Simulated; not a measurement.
# Hf_Si in Si3N4 (P6_3/m), charge 0

Aim: the structure, spin and electronic states of Hf_Si in Si3N4 (P6_3/m) with charge 0. The model is a cell of 126 host atoms with 1 Si taken out and 1 Hf put in.

Method: plane-wave PAW DFT, PBEsol; relaxation and single points of a defect supercell.

## (1) The starting structure

The cell holds 126 atoms: 53 Si, 72 N and 1 Hf. Its edges and angles: a = 13.206 Å, b = 13.206 Å, c = 8.731 Å, α = 90.0°, β = 90.0°, γ = 120.0°. It derives from Si3N4 (space group P6_3/m). Nearest the centre at fractional (0.353, 0.473, 0.583): Hf44 at 0.00 Å, N62 at 1.73 Å, N113 at 1.74 Å, N71 at 1.74 Å, N67 at 1.74 Å, Si86 at 2.91 Å, Si2 at 2.91 Å, Si56 at 3.00 Å.

Screening for the image-charge correction: ε∞ = (4.29, 4.29, 4.37), ε0 = (8.29, 8.29, 8.25), from a response run on this crystal (DFPT, PBEsol) at that run's own cell.

The cell's shortest repeat is 8.7 Å.

## (2) Relaxation, PBEsol

Each atom starts 0.05 Å or so off its site in a random direction: a symmetric start keeps its symmetry, and would miss off-centre moves and Jahn–Teller distortions. Forces are taken at one point at (¼, ¼, ¼).

The input, q0.relax/input.yaml:

```yaml
crystal:
  lattice:
    - [11.43668588, 6.60297367, 0.0]
    - [-11.43668588, 6.60297367, 0.0]
    - [0.0, 0.0, 2.91025578]
  atoms:
    - { symbol: Si, position: [0.01950046, 0.80655545, 0.75] }
    - { symbol: Si, position: [0.3528338, 0.47322211, 0.75] }
    - { symbol: Si, position: [0.68616713, 0.13988878, 0.75] }
    - { symbol: Si, position: [0.21294502, 0.01950046, 0.25] }
    - { symbol: Si, position: [0.54627835, 0.68616713, 0.25] }
    - { symbol: Si, position: [0.87961168, 0.3528338, 0.25] }
    - { symbol: Si, position: [0.13988878, 0.45372165, 0.25] }
    - { symbol: Si, position: [0.47322211, 0.12038832, 0.25] }
    - { symbol: Si, position: [0.80655545, 0.78705498, 0.25] }
    - { symbol: Si, position: [0.19344455, 0.21294502, 0.75] }
    - { symbol: Si, position: [0.52677789, 0.87961168, 0.75] }
    - { symbol: Si, position: [0.86011122, 0.54627835, 0.75] }
    - { symbol: Si, position: [0.12038832, 0.6471662, 0.75] }
    - { symbol: Si, position: [0.45372165, 0.31383287, 0.75] }
    - { symbol: Si, position: [0.78705498, 0.98049954, 0.75] }
    - { symbol: Si, position: [0.31383287, 0.86011122, 0.25] }
    - { symbol: Si, position: [0.6471662, 0.52677789, 0.25] }
    - { symbol: Si, position: [0.98049954, 0.19344455, 0.25] }
    - { symbol: "N", position: [0.0, 0.66666667, 0.75] }
    - { symbol: "N", position: [0.33333333, 0.33333333, 0.75] }
    - { symbol: "N", position: [0.66666667, 0.0, 0.75] }
    - { symbol: "N", position: [0.0, 0.33333333, 0.25] }
    - { symbol: "N", position: [0.33333333, 0.0, 0.25] }
    - { symbol: "N", position: [0.66666667, 0.66666667, 0.25] }
    - { symbol: "N", position: [0.21345843, 0.45653274, 0.75] }
    - { symbol: "N", position: [0.54679176, 0.12319941, 0.75] }
    - { symbol: "N", position: [0.8801251, 0.78986608, 0.75] }
    - { symbol: "N", position: [0.09025902, 0.8801251, 0.25] }
    - { symbol: "N", position: [0.42359235, 0.54679176, 0.25] }
    - { symbol: "N", position: [0.75692569, 0.21345843, 0.25] }
    - { symbol: "N", position: [0.12319941, 0.57640765, 0.25] }
    - { symbol: "N", position: [0.45653274, 0.24307431, 0.25] }
    - { symbol: "N", position: [0.78986608, 0.90974098, 0.25] }
    - { symbol: "N", position: [0.21013392, 0.09025902, 0.75] }
    - { symbol: "N", position: [0.54346726, 0.75692569, 0.75] }
    - { symbol: "N", position: [0.87680059, 0.42359235, 0.75] }
    - { symbol: "N", position: [0.1198749, 0.21013392, 0.25] }
    - { symbol: "N", position: [0.45320824, 0.87680059, 0.25] }
    - { symbol: "N", position: [0.78654157, 0.54346726, 0.25] }
    - { symbol: "N", position: [0.24307431, 0.78654157, 0.75] }
    - { symbol: "N", position: [0.57640765, 0.45320824, 0.75] }
    - { symbol: "N", position: [0.90974098, 0.1198749, 0.75] }
  supercell: [1, 1, 3]
  defects: [{ substitution: { at: 43, symbol: Hf } }]
basis:
  ecutwfc: 420
  xc_grid: 2
hamiltonian:
  xc: pbesol
  pseudopotentials: { kind: paw, paw: { folder: soft_1 }, xc_functional: pbe }
kpoints:
  mp_grid: { grid: [1, 1, 1], shift: [0.25, 0.25, 0.25] }
scf:
  occupations: { method: fixed }
  max_iter: 60
output:
  forces: true
  charged_corrections: { epsilon: [4.29, 4.29, 4.37], static_epsilon: [8.29, 8.29, 8.25] }
relax:
  f_tol: 0.02
  max_steps: 80
  random_displacement: { amplitude: 0.05, seed: 5680 }
checkpoint:
  write: "../q0.relax.run"
  compress: false
  write_wavefunctions: true
  write_every: 100000
```

On the command line:

```sh
dft run input.yaml --threads 4 --pin off --max-ram 15073MiB --backend cpu --events-out ev --progress --plain --runs-dir out
```

Numbers of over 12 decimals in the logs are rounded to 6 here.

What it wrote:

```text
[... repeated set-up lines and file paths are left out, and long positions are rounded to six places ...]
Engine: dft, aarch64-unknown-linux-gnu
Pseudopotentials: kind: paw
Pseudopotential: Si, paw, valence charge 4, recommended cutoff 420 eV (normal), soft_1/Si.paw
Pseudopotential: N, paw, valence charge 5, recommended cutoff 420 eV (normal), soft_1/N.paw
Pseudopotential: Hf, paw, valence charge 26, recommended cutoff 420 eV (normal), soft_1/Hf.paw
Functional definition: PBEsol
  exchange = pbesol_x
  correlation = pbesol_c
Crystal: 126 atoms, lattice volume = 1318.628 Å³
Basis set: ecut = 420 eV, 25805 PW (Γ), exchange–correlation on 180×180×120 points (8 copies of the dense FFT grid, shifted against one another)
Bands: 425, of which v1, the nominal top of the filled ones, is band 299 counted from 1 (298 counted from 0)
Symmetry: 1 space group operations
k-points: 1
Non-local potential: Si, projectors of the file, l = 0: 2, l = 1: 2, l = 2: 1
Non-local potential: N, projectors of the file, l = 0: 2, l = 1: 2, l = 2: 1
Non-local potential: Hf, projectors of the file, l = 0: 3, l = 1: 2, l = 2: 2, l = 3: 3
PAW form: soft (Blöchl's): semilocal exchange-correlation on the pseudo side does not see the compensation charge
PAW frozen core: Si, regenerated for the run's functional, and the local potential with it (the file was generated under x = pbe(κ = 0.804, μ = 0.219515), c = pbe(β = 0.066725))
PAW frozen core: N, regenerated for the run's functional, and the local potential with it (the file was generated under x = pbe(κ = 0.804, μ = 0.219515), c = pbe(β = 0.066725))
PAW frozen core: Hf, regenerated for the run's functional, and the local potential with it (the file was generated under x = pbe(κ = 0.804, μ = 0.219515), c = pbe(β = 0.066725))
PAW one-centre angular grid: Si, 110 points (default); XC on 64 Gauss nodes
PAW one-centre angular grid: N, 110 points (default); XC on 64 Gauss nodes
PAW one-centre angular grid: Hf, 590 points (default); XC on 64 Gauss nodes
Initial density: superposition of atomic densities (chi_scale 0.1, normalization cell, long waves kept (reshape's long-wave potential 0.75 eV rms))
Initial wavefunctions: pseudopotential atomic-orbital guess
Functional: x = pbesol(κ = 0.804, μ = 0.123457), c = pbesol(β = 0.046)
SCF iter   1: F=—  HF=-76052.653155 eV  |F-HF|=—  |Δ(HF+E_count)|=         —  Δρ=1.55e-1  dr2=5.37e2  ethr=3.10e-3  ⟨swp⟩=5.0  Hψ=1674  notcnv=0  defer=124
preconditioner: auto → Resta (q_TF=auto, 2.391 Å⁻¹)  ε∞=3.6  [insulator: Δε(μ)=0.028 eV  Ē_g=15.102 eV  n_scr=294 (ndim 8)  ℏωp=24.5 eV  f_vac=0.011  ε∞_Penn≈3.6]
SCF iter   2: F=—  HF=-75940.166077 eV  |F-HF|=—  |Δ(HF+E_count)|=    1.12e2  Δρ=5.37e-2  dr2=3.05e1  ethr=3.10e-3  ⟨swp⟩=5.0  Hψ=976  notcnv=0  defer=120
SCF iter   3: F=—  HF=-75932.504341 eV  |F-HF|=—  |Δ(HF+E_count)|=    7.66e0  Δρ=3.05e-2  dr2=6.74e0  ethr=3.10e-3  ⟨swp⟩=5.0  Hψ=1060  notcnv=0  defer=122
SCF iter   4: F=—  HF=-75930.789483 eV  |F-HF|=—  |Δ(HF+E_count)|=    1.71e0  Δρ=1.46e-2  dr2=1.73e0  ethr=1.13e-3  ⟨swp⟩=3.0  Hψ=614  notcnv=0  defer=123
SCF iter   5: F=—  HF=-75930.498680 eV  |F-HF|=—  |Δ(HF+E_count)|=   2.91e-1  Δρ=2.99e-3  dr2=1.39e-1  ethr=2.90e-4  ⟨swp⟩=3.0  Hψ=658  notcnv=0  defer=124
SCF iter   6: F=—  HF=-75930.508850 eV  |F-HF|=—  |Δ(HF+E_count)|=   1.02e-2  Δρ=1.38e-3  dr2=2.55e-2  ethr=2.33e-5  ⟨swp⟩=2.0  Hψ=606  notcnv=0  defer=124
SCF iter   7: F=—  HF=-75930.526445 eV  |F-HF|=—  |Δ(HF+E_count)|=   1.76e-2  Δρ=4.71e-4  dr2=4.12e-3  ethr=4.27e-6  ⟨swp⟩=3.0  Hψ=608  notcnv=0  defer=124
SCF iter   8: F=—  HF=-75930.528751 eV  |F-HF|=—  |Δ(HF+E_count)|=   2.31e-3  Δρ=1.82e-4  dr2=7.13e-4  ethr=6.89e-7  ⟨swp⟩=2.0  Hψ=650  notcnv=0  defer=124
SCF iter   9: F=—  HF=-75930.529707 eV  |F-HF|=—  |Δ(HF+E_count)|=   9.56e-4  Δρ=9.87e-5  dr2=1.36e-4  ethr=1.19e-7  ⟨swp⟩=2.0  Hψ=604  notcnv=0  defer=124
SCF iter  10: F=—  HF=-75930.529742 eV  |F-HF|=—  |Δ(HF+E_count)|=   3.43e-5  Δρ=3.35e-5  dr2=1.68e-5  ethr=2.27e-8  ⟨swp⟩=2.0  Hψ=602  notcnv=0  defer=124
SCF iter  11: F=-75930.529763 eV  HF=-75930.529763 eV  |F-HF|=1.34e-8  |Δ(HF+E_count)|=   2.11e-5  Δρ=1.86e-5  dr2=4.42e-6  ethr=1.67e-9  ⟨swp⟩=4.0  Hψ=1252  notcnv=0
SCF 1 converged in 11 iterations: F = -75930.529763 eV  dr2 = 4.42e-6
  greatest PAW one-centre occupation: 0.998 electrons in one spin orbital (limit 2), on the Hf atom at site 43 (counted from 0), in its partial waves of l = 0
relax step   1: F+E_penalty+E_count = -75930.52976267 eV  Δ(F+E_penalty+E_count) = +0.000e0 eV  max|allowed force component| = 1.235e1 eV/Å  Δτ_max = 0.0000 Å  (11 SCF iters, dr2 threshold 1.00e-5 eV, accepted)
[... the SCF cycles and remarks between the steps are left out from here to the last step ...]
relax step   2: F+E_penalty+E_count = -75938.72809062 eV  Δ(F+E_penalty+E_count) = -8.198e0 eV  max|allowed force component| = 3.650e0 eV/Å  Δτ_max = 0.1898 Å  (7 SCF iters, dr2 threshold 1.00e-4 eV, accepted)
relax step   3: F+E_penalty+E_count = -75940.84405434 eV  Δ(F+E_penalty+E_count) = -2.116e0 eV  max|allowed force component| = 6.209e-1 eV/Å  Δτ_max = 0.1099 Å  (7 SCF iters, dr2 threshold 1.00e-4 eV, accepted)
relax step   4: F+E_penalty+E_count = -75940.88913243 eV  Δ(F+E_penalty+E_count) = -4.508e-2 eV  max|allowed force component| = 3.866e-1 eV/Å  Δτ_max = 0.1033 Å  (7 SCF iters, dr2 threshold 2.41e-5 eV, accepted)
relax step   5: F+E_penalty+E_count = -75940.92589095 eV  Δ(F+E_penalty+E_count) = -3.676e-2 eV  max|allowed force component| = 1.099e-1 eV/Å  Δτ_max = 0.0731 Å  (7 SCF iters, dr2 threshold 9.34e-6 eV, accepted)
relax step   6: F+E_penalty+E_count = -75940.92891204 eV  Δ(F+E_penalty+E_count) = -3.021e-3 eV  max|allowed force component| = 3.145e-2 eV/Å  Δτ_max = 0.0102 Å  (6 SCF iters, dr2 threshold 9.75e-7 eV, accepted)
SCF iter   1: F=—  HF=-75940.929941 eV  |F-HF|=—  |Δ(HF+E_count)|=         —  Δρ=1.77e-4  dr2=3.76e-4  ethr=6.48e-7  ⟨swp⟩=5.0  Hψ=814  notcnv=0  defer=124
SCF iter   2: F=—  HF=-75940.929837 eV  |F-HF|=—  |Δ(HF+E_count)|=   1.04e-4  Δρ=8.62e-5  dr2=8.90e-5  ethr=6.29e-8  ⟨swp⟩=2.0  Hψ=669  notcnv=0  defer=123
SCF iter   3: F=—  HF=-75940.929081 eV  |F-HF|=—  |Δ(HF+E_count)|=   7.57e-4  Δρ=2.01e-5  dr2=3.67e-6  ethr=1.49e-8  ⟨swp⟩=2.0  Hψ=602  notcnv=0  defer=122
SCF iter   4: F=—  HF=-75940.929080 eV  |F-HF|=—  |Δ(HF+E_count)|=   4.31e-7  Δρ=8.15e-6  dr2=8.41e-7  ethr=6.13e-10  ⟨swp⟩=2.0  Hψ=602  notcnv=0  defer=122
SCF iter   5: F=-75940.929080 eV  HF=-75940.929080 eV  |F-HF|=2.66e-8  |Δ(HF+E_count)|=   1.75e-7  Δρ=2.11e-6  dr2=6.17e-8  ethr=1.67e-11  ⟨swp⟩=3.0  Hψ=1554  notcnv=0
SCF 7 converged in 5 iterations: F = -75940.929080 eV  dr2 = 6.17e-8
relax step   7: F+E_penalty+E_count = -75940.92907989 eV  Δ(F+E_penalty+E_count) = -1.678e-4 eV  max|allowed force component| = 7.857e-3 eV/Å  Δτ_max = 0.0061 Å  (5 SCF iters, accepted)
NSCF: frozen V_eff on 1 k-points
the band table was solved once a step of the walk had ended and its energy, with any forces and stress, was formed, with the checks that follow a solve (2209 applications of the Hamiltonian). They found nothing against the state; [...]
SCF converged after 5 iterations
Free energy (F): -75940.929080 eV
Harris-Foulkes:  -75940.929080 eV  (|F-HF|=2.66e-8)
Internal energy: -75940.929080 eV  (E = F + TS)
E sigma→0 (E₀):  -75940.929080 eV
Fermi energy:    8.093133 eV
--- Per-component energies (eV) ---
  E_band       = 353.845297
  E_kinetic    = 12339.980567
  E_local      = -28637.404335  (includes V_loc(G=0)·N_el)
  E_nonlocal   = 3724.224610
  E_hartree    = 11472.102715
  E_xc         = -7589.766937
  E_vxc        = -8347.430562  (∫ρ·V_xc dr)
  E_paw        = -42880.040029  (= ΣΔE_a)
  E_vpaw       = -1669.784083  (= ΣTr[D̂ρ^β])
  E_aug_tail   = 0.064921  (compensation charges beyond the density's cutoff)
  E_ewald      = -24375.037481
  E_core_change = 4.946888  (= ΣΔE_core)
  E_smearing   = -0.000000  (= −TS)
  E_closure    = 0.000000  (closes the sum)
  Σ components = -75940.929080   (vs F -75940.929080, Δ=0.00e0)
--- Forces (eV/Å), atoms counted from 1 ---
  atom   1  Si    -0.00031334     0.00042246    -0.00011977
  atom   2  Si    -0.00029918    -0.00194359    -0.00186175
  [... 41 atoms left out ...]
  atom  44  Hf     0.00208059    -0.00785685    -0.00018030
  [... 2 atoms left out ...]
  atom  47  Si     0.00012441     0.00048941     0.00117831
  [... 4 atoms left out ...]
  atom  52  Si     0.00093733     0.00208260    -0.00006665
  [... 3 atoms left out ...]
  atom  56  Si    -0.00217551    -0.00201844    -0.00015571
  [... 5 atoms left out ...]
  atom  62  N     -0.00151982     0.00567826     0.00001249
  [... 4 atoms left out ...]
  atom  67  N      0.00098232    -0.00213586     0.00012635
  [... 3 atoms left out ...]
  atom  71  N      0.00031305     0.00452339    -0.00179540
  [... 14 atoms left out ...]
  atom  86  Si    -0.00028121    -0.00173515     0.00202909
  [... 26 atoms left out ...]
  atom 113  N      0.00025535     0.00461730     0.00193422
  [... 13 atoms left out ...]
  max |Σ_I F_I| component: 4.01e-4 eV/Å
--- Band table (eV) ---
  k-point 0: bands = ["-52.1449", "-21.1923", "-21.1562", "-21.0453", [... 417 left out ...] "17.2950", "17.3125", "17.3754", "17.3932"]
--- Relaxed structure (7 steps of the walk, 7 accepted, 0 SCFs on fresh bases) ---
  F+E_penalty+E_count = -75940.92907989 eV   max|allowed force component| = 7.857e-3 eV/Å
  atoms:
    - { symbol: Si, position: [0.019270, 0.805449, 0.249020] }
    - { symbol: Si, position: [0.353341, 0.475847, 0.244600] }
    [... 41 atoms left out ...]
    - { symbol: Hf, position: [0.362993, 0.474834, 0.583553] }
    [... 2 atoms left out ...]
    - { symbol: Si, position: [0.554574, 0.694669, 0.411139] }
    [... 4 atoms left out ...]
    - { symbol: Si, position: [0.187267, 0.201733, 0.583587] }
    [... 3 atoms left out ...]
    - { symbol: Si, position: [0.454813, 0.307462, 0.583576] }
    [... 5 atoms left out ...]
    - { symbol: N, position: [0.328362, 0.310591, 0.583618] }
    [... 4 atoms left out ...]
    - { symbol: N, position: [0.203406, 0.455985, 0.583583] }
    [... 3 atoms left out ...]
    - { symbol: N, position: [0.436251, 0.558283, 0.392085] }
    [... 14 atoms left out ...]
    - { symbol: Si, position: [0.353328, 0.475846, 0.922536] }
    [... 26 atoms left out ...]
    - { symbol: N, position: [0.436201, 0.558301, 0.775042] }
    [... 13 atoms left out ...]
```

It took 4.2 min on 4 threads of Arm Neoverse V1, shared host; peak memory 3.2 GiB.

Relaxation path:

| step | energy less that of the first step (eV) | largest force component (eV/Å) |
| --- | --- | --- |
| 1 | 0.0000 | 12.3466 |
| 2 | -8.1983 | 3.6504 |
| 3 | -10.3143 | 0.6209 |
| 4 | -10.3594 | 0.3866 |
| 5 | -10.3961 | 0.1099 |
| 6 | -10.3991 | 0.0314 |
| 7 | -10.3993 | 0.0079 |

The atoms that moved most (Å, from the sites as typed, ahead of the random displacement, the mean shift of all atoms taken out):

| atom | dx | dy | dz | length |
| --- | --- | --- | --- | --- |
| N62 | 0.204 | -0.184 | 0.000 | 0.275 |
| N71 | 0.014 | 0.158 | -0.217 | 0.269 |
| N113 | 0.013 | 0.158 | 0.217 | 0.268 |
| N76 | 0.029 | -0.143 | 0.000 | 0.146 |
| Si52 | 0.058 | -0.116 | 0.000 | 0.130 |
| N67 | -0.108 | -0.071 | 0.000 | 0.129 |
| N83 | -0.120 | -0.039 | 0.000 | 0.127 |
| Hf44 | 0.099 | 0.076 | 0.000 | 0.125 |

The largest force component ends at 0.0079 eV/Å, within the tolerance of 0.02 eV/Å. The energy fell by 10.40 eV, counted from the randomly displaced start.

Neighbours of Hf44 at the end:

| atom | distance (Å) |
| --- | --- |
| N71 | 1.969 |
| N113 | 1.970 |
| N62 | 1.980 |
| N67 | 1.995 |
| N83 | 2.846 |
| Si2 | 2.962 |
| Si86 | 2.963 |
| Si56 | 3.006 |

(Continued in part 2 of 2.)

[Logs are printed without paths, hosts, clocks, repeated set-up lines and the standing remarks that a program may print on its own settings, such as how far it seeks lower states.]

[Hosts, paths, dates, database ids (printed as entryN), source tags and the programs' standing remarks are cut or masked in the printed files.]

[A defect's name tells the site on which it was built; relaxed atoms can leave that site.]

[For some hosts the program warned that the k-mesh of the response run may be too coarse for force constants and the static dielectric constant; such warnings are not shown here.]
